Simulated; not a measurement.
**Cl_i (8-fold void) in NaCl (Fm-3m), charge +1**

How does the lattice of NaCl (Fm-3m) respond to Cl_i (8-fold void) at charge +1, and which states lie at the filling edge? The model is a cell of 54 host atoms with 1 Cl put in.

Method: plane-wave PAW DFT, PBEsol and r2SCAN; relaxation and single points of a defect supercell at fixed charge in a uniform background.

### 1. The structure

The cell holds 55 atoms: 27 Na and 28 Cl. Its edges and angles: a = 11.883 Å, b = 11.883 Å, c = 11.883 Å, α = 60.0°, β = 60.0°, γ = 60.0°. It derives from NaCl (space group Fm-3m). Nearest the centre at fractional (0.250, 0.250, 0.917): Cl55 at 0.00 Å, Na25 at 2.43 Å, Cl2 at 2.43 Å, Na19 at 2.43 Å, Na7 at 2.43 Å, Cl12 at 2.43 Å, Cl24 at 2.43 Å, Na29 at 2.43 Å. The cell carries charge +1.

Coordinates:

```xyz
55
Lattice="0.0000 8.4029 8.4029 8.4029 0.0000 8.4029 8.4029 8.4029 0.0000" Properties=species:S:1:pos:R:3 pbc="T T T"
Na    0.0000    0.0000    0.0000
Cl    2.8010    2.8010    2.8010
Na    2.8010    2.8010    0.0000
Cl    5.6019    5.6019    2.8010
Na    5.6019    5.6019    0.0000
Cl    8.4029    8.4029    2.8010
Na    2.8010    0.0000    2.8010
Cl    5.6019    2.8010    5.6019
Na    5.6019    2.8010    2.8010
Cl    8.4029    5.6019    5.6019
Na    8.4029    5.6019    2.8010
Cl   11.2038    8.4029    5.6019
Na    5.6019    0.0000    5.6019
Cl    8.4029    2.8010    8.4029
Na    8.4029    2.8010    5.6019
Cl   11.2038    5.6019    8.4029
Na   11.2038    5.6019    5.6019
Cl   14.0048    8.4029    8.4029
Na    0.0000    2.8010    2.8010
Cl    2.8010    5.6019    5.6019
Na    2.8010    5.6019    2.8010
Cl    5.6019    8.4029    5.6019
Na    5.6019    8.4029    2.8010
Cl    8.4029   11.2038    5.6019
Na    2.8010    2.8010    5.6019
Cl    5.6019    5.6019    8.4029
Na    5.6019    5.6019    5.6019
Cl    8.4029    8.4029    8.4029
Na    8.4029    8.4029    5.6019
Cl   11.2038   11.2038    8.4029
Na    5.6019    2.8010    8.4029
Cl    8.4029    5.6019   11.2038
Na    8.4029    5.6019    8.4029
Cl   11.2038    8.4029   11.2038
Na   11.2038    8.4029    8.4029
Cl   14.0048   11.2038   11.2038
Na    0.0000    5.6019    5.6019
Cl    2.8010    8.4029    8.4029
Na    2.8010    8.4029    5.6019
Cl    5.6019   11.2038    8.4029
Na    5.6019   11.2038    5.6019
Cl    8.4029   14.0048    8.4029
Na    2.8010    5.6019    8.4029
Cl    5.6019    8.4029   11.2038
Na    5.6019    8.4029    8.4029
Cl    8.4029   11.2038   11.2038
Na    8.4029   11.2038    8.4029
Cl   11.2038   14.0048   11.2038
Na    5.6019    5.6019   11.2038
Cl    8.4029    8.4029   14.0048
Na    8.4029    8.4029   11.2038
Cl   11.2038   11.2038   14.0048
Na   11.2038   11.2038   11.2038
Cl   14.0048   14.0048   14.0048
Cl    9.8034    9.8034    4.2014
```

The host's dielectric constants go in as inputs: 2.56 for the electrons alone, 6.02 with the ions, from a response run on this crystal (DFPT, PBEsol) at that run's own cell.

The cell's shortest repeat is 11.9 Å.

### 2. Geometry, PBEsol

Each atom starts 0.05 Å or so off its site in a random direction: a symmetric start keeps its symmetry, and would miss off-centre moves and Jahn–Teller distortions. Forces are taken at one point at (¼, ¼, ¼). The cell holds 1 electron fewer than the neutral one, with a uniform background that keeps it neutral on the whole.

A first try with fixed occupations did not converge (100 cycles in all, 33 s). This run has a Fermi–Dirac width of 0.01 eV.

Contents of qp1.relax_smeared/input.yaml:

```yaml
crystal:
  lattice:
    - [0.0, 2.80096063, 2.80096063]
    - [2.80096063, 0.0, 2.80096063]
    - [2.80096063, 2.80096063, 0.0]
  atoms:
    - { symbol: Na, position: [0.0, 0.0, 0.0] }
    - { symbol: Cl, position: [0.5, 0.5, 0.5] }
  supercell: [3, 3, 3]
  defects: [{ interstitial: { symbol: Cl, position: [0.25, 0.25, 0.916667] } }]
total_charge: 1
basis:
  ecutwfc: 420
  xc_grid: 2
hamiltonian:
  xc: pbesol
  pseudopotentials: { kind: paw, paw: { folder: soft_1 }, xc_functional: pbe }
kpoints:
  mp_grid: { grid: [1, 1, 1], shift: [0.25, 0.25, 0.25] }
scf:
  occupations: { method: fermi_dirac, width: 0.01 }
  max_iter: 100
output:
  forces: true
  charged_corrections: { epsilon: 2.56, static_epsilon: 6.02 }
relax:
  f_tol: 0.02
  max_steps: 80
  random_displacement: { amplitude: 0.05, seed: 4924 }
checkpoint:
  write: "../qp1.relax_smeared.run"
  compress: false
  write_wavefunctions: true
  write_every: 100000
```

Command:

```
> dft run input.yaml --threads 4 --pin off --max-ram 7536MiB --backend cpu --events-out ev --progress --plain --runs-dir out
```

Numbers of over 12 decimals in the logs are rounded to 6 here.

What it wrote:

```text
[... repeated set-up lines and file paths are left out, and long positions are rounded to six places ...]
Engine: dft, x86_64-unknown-linux-gnu
Pseudopotentials: kind: paw
Pseudopotential: Na, paw, valence charge 9, recommended cutoff 420 eV (normal), soft_1/Na.paw
Pseudopotential: Cl, paw, valence charge 7, recommended cutoff 420 eV (normal), soft_1/Cl.paw
Functional definition: PBEsol
  exchange = pbesol_x
  correlation = pbesol_c
Crystal: 55 atoms, lattice volume = 1186.628 Å³
Basis set: ecut = 420 eV, 23289 PW (Γ), exchange–correlation on 160×160×160 points (8 copies of the dense FFT grid, shifted against one another)
Bands: 274, of which v1, the nominal top of the filled ones, is band 219 counted from 1 (218 counted from 0)
Symmetry: 1 space group operations
k-points: 1
Non-local potential: Na, projectors of the file, l = 0: 3, l = 1: 2, l = 2: 1
Non-local potential: Cl, projectors of the file, l = 0: 2, l = 1: 2, l = 2: 1
PAW form: soft (Blöchl's): semilocal exchange-correlation on the pseudo side does not see the compensation charge
PAW frozen core: Na, regenerated for the run's functional, and the local potential with it (the file was generated under x = pbe(κ = 0.804, μ = 0.219515), c = pbe(β = 0.066725))
PAW frozen core: Cl, regenerated for the run's functional, and the local potential with it (the file was generated under x = pbe(κ = 0.804, μ = 0.219515), c = pbe(β = 0.066725))
PAW one-centre angular grid: Na, 110 points (default); XC on 64 Gauss nodes
PAW one-centre angular grid: Cl, 110 points (default); XC on 64 Gauss nodes
Initial density: superposition of atomic densities (chi_scale 0.1, normalization cell, long waves kept (reshape's long-wave potential 0.25 eV rms))
Initial wavefunctions: pseudopotential atomic-orbital guess
Functional: x = pbesol(κ = 0.804, μ = 0.123457), c = pbesol(β = 0.046)
SCF iter   1: F=—  HF=-69678.973495 eV  |F-HF|=—  |Δ(HF+E_count)|=         —  Δρ=8.00e-2  dr2=7.25e1  ethr=3.10e-3  ⟨swp⟩=6.0  Hψ=1001  notcnv=0  defer=34
preconditioner: auto → Resta (q_TF=auto, 2.311 Å⁻¹)  ε∞=3.0  [insulator: Δε(μ)=0.179 eV  Ē_g=11.232 eV  σ=0.010 eV  W_gap=1.00  n_scr=258 (ndim 8)  ℏωp=16.1 eV  f_vac=0.000  D(μ)=0.05/eV (n_scr^D=0)  ε∞_Penn≈3.0]
SCF iter   2: F=—  HF=-69651.754775 eV  |F-HF|=—  |Δ(HF+E_count)|=    2.72e1  Δρ=3.06e-2  dr2=1.62e1  ethr=3.10e-3  ⟨swp⟩=3.0  Hψ=552  notcnv=0  defer=46
SCF iter   3: F=—  HF=-69647.034088 eV  |F-HF|=—  |Δ(HF+E_count)|=    4.72e0  Δρ=2.03e-2  dr2=6.50e0  ethr=3.10e-3  ⟨swp⟩=3.0  Hψ=524  notcnv=0  defer=46
SCF iter   4: F=—  HF=-69645.579618 eV  |F-HF|=—  |Δ(HF+E_count)|=    1.45e0  Δρ=1.00e-2  dr2=1.36e0  ethr=1.48e-3  ⟨swp⟩=3.0  Hψ=445  notcnv=0  defer=46
SCF iter   5: F=—  HF=-69645.442384 eV  |F-HF|=—  |Δ(HF+E_count)|=   1.37e-1  Δρ=1.37e-2  dr2=2.19e0  ethr=3.11e-4  ⟨swp⟩=4.0  Hψ=361  notcnv=0  defer=46
SCF iter   6: F=—  HF=-69645.280071 eV  |F-HF|=—  |Δ(HF+E_count)|=   1.62e-1  Δρ=7.92e-3  dr2=8.92e-1  ethr=3.11e-4  ⟨swp⟩=3.0  Hψ=438  notcnv=0  defer=46
SCF iter   7: F=—  HF=-69645.297683 eV  |F-HF|=—  |Δ(HF+E_count)|=   1.76e-2  Δρ=1.11e-2  dr2=1.80e0  ethr=2.04e-4  ⟨swp⟩=1.0  Hψ=228  notcnv=0  defer=46
SCF iter   8: F=—  HF=-69645.342886 eV  |F-HF|=—  |Δ(HF+E_count)|=   4.52e-2  Δρ=1.19e-2  dr2=1.88e0  ethr=2.04e-4  ⟨swp⟩=1.0  Hψ=228  notcnv=0  defer=46
SCF iter   9: F=—  HF=-69645.330606 eV  |F-HF|=—  |Δ(HF+E_count)|=   1.23e-2  Δρ=1.12e-2  dr2=1.79e0  ethr=2.04e-4  ⟨swp⟩=1.0  Hψ=228  notcnv=0  defer=46
SCF iter  10: F=—  HF=-69645.298590 eV  |F-HF|=—  |Δ(HF+E_count)|=   3.20e-2  Δρ=9.71e-3  dr2=1.41e0  ethr=2.04e-4  ⟨swp⟩=1.0  Hψ=316  notcnv=0  defer=46
SCF iter  11: F=—  HF=-69645.235172 eV  |F-HF|=—  |Δ(HF+E_count)|=   6.34e-2  Δρ=2.55e-3  dr2=8.38e-2  ethr=2.04e-4  ⟨swp⟩=1.0  Hψ=228  notcnv=0  defer=46
SCF iter  12: F=—  HF=-69645.233792 eV  |F-HF|=—  |Δ(HF+E_count)|=   1.38e-3  Δρ=2.65e-3  dr2=1.00e-1  ethr=1.91e-5  ⟨swp⟩=3.0  Hψ=237  notcnv=0  defer=46
SCF iter  13: F=—  HF=-69645.231930 eV  |F-HF|=—  |Δ(HF+E_count)|=   1.86e-3  Δρ=9.82e-4  dr2=1.72e-2  ethr=1.91e-5  ⟨swp⟩=1.0  Hψ=228  notcnv=0  defer=46
SCF iter  14: F=—  HF=-69645.234243 eV  |F-HF|=—  |Δ(HF+E_count)|=   2.31e-3  Δρ=2.85e-3  dr2=1.15e-1  ethr=3.93e-6  ⟨swp⟩=2.0  Hψ=340  notcnv=0  defer=46  recentre
SCF iter  15: F=—  HF=-69645.231691 eV  |F-HF|=—  |Δ(HF+E_count)|=   2.55e-3  Δρ=6.01e-4  dr2=4.91e-3  ethr=3.93e-6  ⟨swp⟩=1.0  Hψ=228  notcnv=0  defer=46
SCF iter  16: F=—  HF=-69645.232477 eV  |F-HF|=—  |Δ(HF+E_count)|=   7.86e-4  Δρ=3.12e-4  dr2=1.62e-3  ethr=1.12e-6  ⟨swp⟩=1.0  Hψ=274  notcnv=0  defer=46
SCF iter  17: F=—  HF=-69645.232451 eV  |F-HF|=—  |Δ(HF+E_count)|=   2.58e-5  Δρ=1.38e-4  dr2=3.63e-4  ethr=3.71e-7  ⟨swp⟩=1.0  Hψ=228  notcnv=0  defer=46
SCF iter  18: F=—  HF=-69645.232444 eV  |F-HF|=—  |Δ(HF+E_count)|=   7.22e-6  Δρ=6.29e-5  dr2=8.56e-5  ethr=8.28e-8  ⟨swp⟩=1.0  Hψ=228  notcnv=0  defer=46
SCF iter  19: F=—  HF=-69645.232443 eV  |F-HF|=—  |Δ(HF+E_count)|=   1.20e-6  Δρ=6.76e-5  dr2=5.82e-5  ethr=1.95e-8  ⟨swp⟩=2.0  Hψ=230  notcnv=0  defer=46
SCF iter  20: F=-69645.232439 eV  HF=-69645.232442 eV  |F-HF|=3.00e-6  |Δ(HF+E_count)|=   1.37e-6  Δρ=1.46e-5  dr2=3.72e-6  ethr=2.28e-9  ⟨swp⟩=3.0  Hψ=810  notcnv=0
SCF 1 converged in 20 iterations: F = -69645.232439 eV  dr2 = 3.72e-6
  greatest PAW one-centre occupation: 0.999 electrons in one spin orbital (limit 2), on the Na atom at site 28 (counted from 0), in its partial waves of l = 0
relax step   1: F+E_penalty+E_count = -69645.23243869 eV  Δ(F+E_penalty+E_count) = +0.000e0 eV  max|allowed force component| = 1.613e0 eV/Å  Δτ_max = 0.0000 Å  (20 SCF iters, dr2 threshold 1.00e-5 eV, accepted)
[... the SCF cycles and remarks between the steps are left out from here to the last step ...]
relax step   2: F+E_penalty+E_count = -69647.10749020 eV  Δ(F+E_penalty+E_count) = -1.875e0 eV  max|allowed force component| = 1.093e0 eV/Å  Δτ_max = 0.1991 Å  (21 SCF iters, dr2 threshold 1.00e-4 eV, accepted)
relax step   3: F+E_penalty+E_count = -69647.98387356 eV  Δ(F+E_penalty+E_count) = -8.764e-1 eV  max|allowed force component| = 1.258e0 eV/Å  Δτ_max = 0.1986 Å  (8 SCF iters, dr2 threshold 7.47e-5 eV, accepted)
relax step   4: F+E_penalty+E_count = -69648.36338661 eV  Δ(F+E_penalty+E_count) = -3.795e-1 eV  max|allowed force component| = 1.002e0 eV/Å  Δτ_max = 0.1946 Å  (7 SCF iters, dr2 threshold 1.00e-4 eV, accepted)
relax step   5: F+E_penalty+E_count = -69648.69282919 eV  Δ(F+E_penalty+E_count) = -3.294e-1 eV  max|allowed force component| = 8.769e-1 eV/Å  Δτ_max = 0.1998 Å  (6 SCF iters, dr2 threshold 1.00e-4 eV, accepted)
relax step   6: F+E_penalty+E_count = -69648.99803872 eV  Δ(F+E_penalty+E_count) = -3.052e-1 eV  max|allowed force component| = 6.926e-1 eV/Å  Δτ_max = 0.1989 Å  (6 SCF iters, dr2 threshold 1.00e-4 eV, accepted)
relax step   7: F+E_penalty+E_count = -69649.23579823 eV  Δ(F+E_penalty+E_count) = -2.378e-1 eV  max|allowed force component| = 4.049e-1 eV/Å  Δτ_max = 0.1949 Å  (5 SCF iters, dr2 threshold 1.00e-4 eV, accepted)
relax step   8: F+E_penalty+E_count = -69649.41956414 eV  Δ(F+E_penalty+E_count) = -1.838e-1 eV  max|allowed force component| = 3.173e-1 eV/Å  Δτ_max = 0.2000 Å  (5 SCF iters, dr2 threshold 5.60e-5 eV, accepted)
relax step   9: F+E_penalty+E_count = -69649.58538192 eV  Δ(F+E_penalty+E_count) = -1.658e-1 eV  max|allowed force component| = 1.874e-1 eV/Å  Δτ_max = 0.1949 Å  (6 SCF iters, dr2 threshold 3.44e-5 eV, accepted)
relax step  10: F+E_penalty+E_count = -69649.65994368 eV  Δ(F+E_penalty+E_count) = -7.456e-2 eV  max|allowed force component| = 1.385e-1 eV/Å  Δτ_max = 0.1981 Å  (7 SCF iters, dr2 threshold 1.23e-5 eV, accepted)
relax step  11: F+E_penalty+E_count = -69649.65670828 eV  Δ(F+E_penalty+E_count) = +3.235e-3 eV  max|allowed force component| = 2.964e-1 eV/Å  Δτ_max = 0.1007 Å  (6 SCF iters, dr2 threshold 6.69e-6 eV, rejected (line search))
relax step  12: F+E_penalty+E_count = -69649.68158373 eV  Δ(F+E_penalty+E_count) = -2.164e-2 eV  max|allowed force component| = 3.601e-2 eV/Å  Δτ_max = 0.0500 Å  (8 SCF iters, accepted)
relax step  13: F+E_penalty+E_count = -69649.68463958 eV  Δ(F+E_penalty+E_count) = -3.056e-3 eV  max|allowed force component| = 3.143e-2 eV/Å  Δτ_max = 0.0349 Å  (7 SCF iters, accepted)
relax step  14: F+E_penalty+E_count = -69649.68663717 eV  Δ(F+E_penalty+E_count) = -1.998e-3 eV  max|allowed force component| = 3.649e-2 eV/Å  Δτ_max = 0.0953 Å  (8 SCF iters, accepted)
relax step  15: F+E_penalty+E_count = -69649.69017165 eV  Δ(F+E_penalty+E_count) = -3.534e-3 eV  max|allowed force component| = 4.826e-2 eV/Å  Δτ_max = 0.1952 Å  (7 SCF iters, dr2 threshold 1.01e-6 eV, accepted)
relax step  16: F+E_penalty+E_count = -69649.69278602 eV  Δ(F+E_penalty+E_count) = -2.614e-3 eV  max|allowed force component| = 3.440e-2 eV/Å  Δτ_max = 0.0192 Å  (5 SCF iters, dr2 threshold 2.33e-6 eV, accepted)
relax step  17: F+E_penalty+E_count = -69649.69632546 eV  Δ(F+E_penalty+E_count) = -3.539e-3 eV  max|allowed force component| = 2.357e-2 eV/Å  Δτ_max = 0.0872 Å  (7 SCF iters, dr2 threshold 6.01e-7 eV, accepted)
relax step  18: F+E_penalty+E_count = -69649.69574684 eV  Δ(F+E_penalty+E_count) = +5.786e-4 eV  max|allowed force component| = 9.472e-2 eV/Å  Δτ_max = 0.1964 Å  (8 SCF iters, rejected (line search))
relax step  19: F+E_penalty+E_count = -69649.69834176 eV  Δ(F+E_penalty+E_count) = -2.016e-3 eV  max|allowed force component| = 1.723e-2 eV/Å  Δτ_max = 0.0958 Å  (8 SCF iters, accepted)
relax step  20: F+E_penalty+E_count = -69649.69945889 eV  Δ(F+E_penalty+E_count) = -1.117e-3 eV  max|allowed force component| = 1.537e-2 eV/Å  Δτ_max = 0.0951 Å  (8 SCF iters, accepted)
SCF iter   1: F=—  HF=-69649.716239 eV  |F-HF|=—  |Δ(HF+E_count)|=         —  Δρ=2.39e-3  dr2=6.39e-2  ethr=1.55e-4  ⟨swp⟩=6.0  Hψ=757  notcnv=0  defer=18
SCF iter   2: F=—  HF=-69649.701936 eV  |F-HF|=—  |Δ(HF+E_count)|=   1.43e-2  Δρ=1.34e-3  dr2=1.09e-2  ethr=1.46e-5  ⟨swp⟩=4.0  Hψ=440  notcnv=0  defer=49
SCF iter   3: F=—  HF=-69649.699713 eV  |F-HF|=—  |Δ(HF+E_count)|=   2.22e-3  Δρ=5.74e-4  dr2=2.30e-3  ethr=2.48e-6  ⟨swp⟩=3.0  Hψ=342  notcnv=0  defer=49
SCF iter   4: F=—  HF=-69649.699164 eV  |F-HF|=—  |Δ(HF+E_count)|=   5.49e-4  Δρ=7.47e-5  dr2=4.37e-5  ethr=5.26e-7  ⟨swp⟩=2.0  Hψ=422  notcnv=0  defer=49
SCF iter   5: F=—  HF=-69649.699789 eV  |F-HF|=—  |Δ(HF+E_count)|=   6.25e-4  Δρ=1.32e-5  dr2=1.91e-6  ethr=9.97e-9  ⟨swp⟩=3.0  Hψ=383  notcnv=0  defer=49
SCF iter   6: F=—  HF=-69649.699790 eV  |F-HF|=—  |Δ(HF+E_count)|=   6.84e-7  Δρ=4.86e-6  dr2=3.60e-7  ethr=4.36e-10  ⟨swp⟩=3.0  Hψ=339  notcnv=0  defer=49
SCF iter   7: F=-69649.699790 eV  HF=-69649.699790 eV  |F-HF|=1.12e-9  |Δ(HF+E_count)|=   9.95e-8  Δρ=1.37e-6  dr2=2.99e-8  ethr=2.28e-11  ⟨swp⟩=5.0  Hψ=864  notcnv=0
SCF 21 converged in 7 iterations: F = -69649.699790 eV  dr2 = 2.99e-8
relax step  21: F+E_penalty+E_count = -69649.69978965 eV  Δ(F+E_penalty+E_count) = -3.308e-4 eV  max|allowed force component| = 1.627e-2 eV/Å  Δτ_max = 0.0593 Å  (7 SCF iters, accepted)
NSCF: frozen V_eff on 1 k-points
the band table was solved once a step of the walk had ended and its energy, with any forces and stress, was formed, with the checks that follow a solve (1220 applications of the Hamiltonian). They found nothing against the state; [...]
SCF converged after 7 iterations
Free energy (F): -69649.699790 eV
Harris-Foulkes:  -69649.699790 eV  (|F-HF|=1.12e-9)
Internal energy: -69649.699790 eV  (E = F + TS)
E sigma→0 (E₀):  -69649.699790 eV
Fermi energy:    2.472605 eV
--- Per-component energies (eV) ---
  E_band       = -6231.079257
  E_kinetic    = 7350.812695
  E_local      = -45101.305427  (includes V_loc(G=0)·N_el)
  E_nonlocal   = 8412.497066
  E_hartree    = 15185.020306
  E_xc         = -3974.862642
  E_vxc        = -4537.696196  (∫ρ·V_xc dr)
  E_paw        = -25620.397356  (= ΣΔE_a)
  E_vpaw       = -2725.431170  (= ΣTr[D̂ρ^β])
  E_aug_tail   = 0.003792  (compensation charges beyond the density's cutoff)
  E_ewald      = -25905.141058
  E_core_change = 3.672835  (= ΣΔE_core)
  E_smearing   = -0.000000  (= −TS)
  E_closure    = -0.000000  (closes the sum)
  E_deformation_potential = 10.395919  (in the stress; not in F)
  Σ components = -69649.699790   (vs F -69649.699790, Δ=0.00e0)
--- Forces (eV/Å), atoms counted from 1 ---
  atom   1  Na    -0.00130954     0.00222570     0.00085562
  atom   2  Cl     0.01624787    -0.00082279    -0.01605257
  [... 3 atoms left out ...]
  atom   6  Cl     0.00001267    -0.00199973     0.00079698
  atom   7  Na    -0.00118801     0.00296733     0.00080580
  [... 4 atoms left out ...]
  atom  12  Cl     0.00049147    -0.00200145    -0.00105196
  [... 6 atoms left out ...]
  atom  19  Na     0.01164607    -0.00027475     0.01627126
  atom  20  Cl    -0.00087384     0.00475083     0.00219857
  [... 3 atoms left out ...]
  atom  24  Cl    -0.01474510     0.00312979     0.01459433
  atom  25  Na    -0.01627193    -0.00033397    -0.01173301
  [... 3 atoms left out ...]
  atom  29  Na     0.00149002     0.00349056    -0.00102691
  [... 25 atoms left out ...]
  atom  55  Cl     0.00001999    -0.00402828    -0.00009622
  max |Σ_I F_I| component: 4.17e-5 eV/Å
--- Charged-cell corrections in eV (Makov–Payne, q = +1.000 e, ε = 6.020) ---
  F (periodic)     = -69649.699790  (uncorrected; the corrections below are reported, never added to it)
  E_corr1          = +0.326282  (monopole, q²α_M/2εL)
  F Makov-Payne    = -69649.373507  (F + E_corr1; no measured alignment; for a localised charge, not one spread in a band: unchecked)
  no potential alignment in this run, which stands beside a crystal: run the host's input off dft write-host-input, and read the two finished runs by dft place-levels (neither reads a slab, a wire or a sheet, whose cell leaves a vacuum)
--- Band table (eV) ---
  k-point 0: bands = ["-47.4130", "-47.4129", "-47.2654", "-47.2629", [... 266 left out ...] "11.1584", "11.2046", "11.2144", "11.2401"]
--- Relaxed structure (21 steps of the walk, 19 accepted, 0 SCFs on fresh bases) ---
  F+E_penalty+E_count = -69649.69978965 eV   max|allowed force component| = 1.627e-2 eV/Å
  atoms:
    - { symbol: Na, position: [-0.006381, 0.000811, -0.000688] }
    - { symbol: Cl, position: [0.142383, 0.167599, 0.188292] }
    [... 3 atoms left out ...]
    - { symbol: Cl, position: [0.167011, 0.161246, 0.834209] }
    - { symbol: Na, position: [-0.006024, 0.339815, -0.007692] }
    [... 4 atoms left out ...]
    - { symbol: Cl, position: [0.167272, 0.503114, 0.834322] }
    [... 6 atoms left out ...]
    - { symbol: Na, position: [0.330839, -0.048941, -0.000894] }
    - { symbol: Cl, position: [0.496091, 0.174259, 0.163358] }
    [... 3 atoms left out ...]
    - { symbol: Cl, position: [0.525338, 0.167896, 0.804778] }
    - { symbol: Na, position: [0.331230, 0.384500, -0.000505] }
    [... 3 atoms left out ...]
    - { symbol: Na, position: [0.325329, 0.339833, 0.660791] }
    [... 25 atoms left out ...]
    - { symbol: Cl, position: [0.334542, 0.167690, 0.995971] }
```

The job ended after 2 min (4 threads of Intel Xeon 6975P-C (Granite Rapids), shared host; peak memory 2.1 GiB; 7.6 min of CPU time).

The steps of the relaxation:

| step | energy less that of the first step (eV) | largest force component (eV/Å) |
| --- | --- | --- |
| 1 | 0.0000 | 1.6133 |
| 2 | -1.8751 | 1.0932 |
| 3 | -2.7514 | 1.2578 |
| 4 | -3.1309 | 1.0021 |
| 5 | -3.4604 | 0.8769 |
| 6 | -3.7656 | 0.6926 |
| 7 | -4.0034 | 0.4049 |
| 8 | -4.1871 | 0.3173 |
| 9 | -4.3529 | 0.1874 |
| 10 | -4.4275 | 0.1385 |
| 11 | -4.4243 | 0.2964 |
| 12 | -4.4491 | 0.0360 |
| 13 | -4.4522 | 0.0314 |
| 14 | -4.4542 | 0.0365 |
| 15 | -4.4577 | 0.0483 |
| 16 | -4.4603 | 0.0344 |
| 17 | -4.4639 | 0.0236 |
| 18 | -4.4633 | 0.0947 |
| 19 | -4.4659 | 0.0172 |
| 20 | -4.4670 | 0.0154 |
| 21 | -4.4674 | 0.0163 |

Relaxation steps 11, 18 were tried and not accepted.

The atoms that moved most (Å, from the sites as typed, ahead of the random displacement, the mean shift of all atoms taken out):

| atom | dx | dy | dz | length |
| --- | --- | --- | --- | --- |
| Cl55 | -0.023 | 1.376 | 0.023 | 1.376 |
| Na19 | -0.416 | -0.029 | -0.428 | 0.598 |
| Na25 | 0.428 | -0.023 | 0.416 | 0.598 |
| Cl24 | -0.227 | -0.028 | 0.227 | 0.322 |
| Cl2 | 0.192 | -0.023 | -0.192 | 0.273 |
| Na47 | 0.028 | -0.025 | 0.191 | 0.194 |
| Na41 | -0.191 | -0.026 | -0.028 | 0.194 |
| Na3 | -0.022 | -0.025 | -0.177 | 0.180 |

The largest force component ends at 0.0163 eV/Å, within the tolerance of 0.02 eV/Å. The energy fell by 4.47 eV, counted from the randomly displaced start.

Neighbours of Cl55 at the end:

| atom | distance (Å) |
| --- | --- |
| Cl24 | 2.270 |
| Cl2 | 2.284 |
| Na19 | 2.578 |
| Na25 | 2.578 |
| Cl32 | 3.428 |
| Cl12 | 3.430 |
| Cl20 | 3.431 |
| Cl6 | 3.434 |
| Na37 | 3.481 |
| Na29 | 3.482 |

(Part 1 of 2 ends here.)

[Logs are printed without paths, hosts, clocks, repeated set-up lines and the standing remarks that a program may print on its own settings, such as how far it seeks lower states.]

[Hosts, paths, dates, database ids (printed as entryN), source tags and the programs' standing remarks are cut or masked in the printed files.]

[A defect's name tells the site on which it was built; relaxed atoms can leave that site.]

[For some hosts the program warned that the k-mesh of the response run may be too coarse for force constants and the static dielectric constant; such warnings are not shown here.]
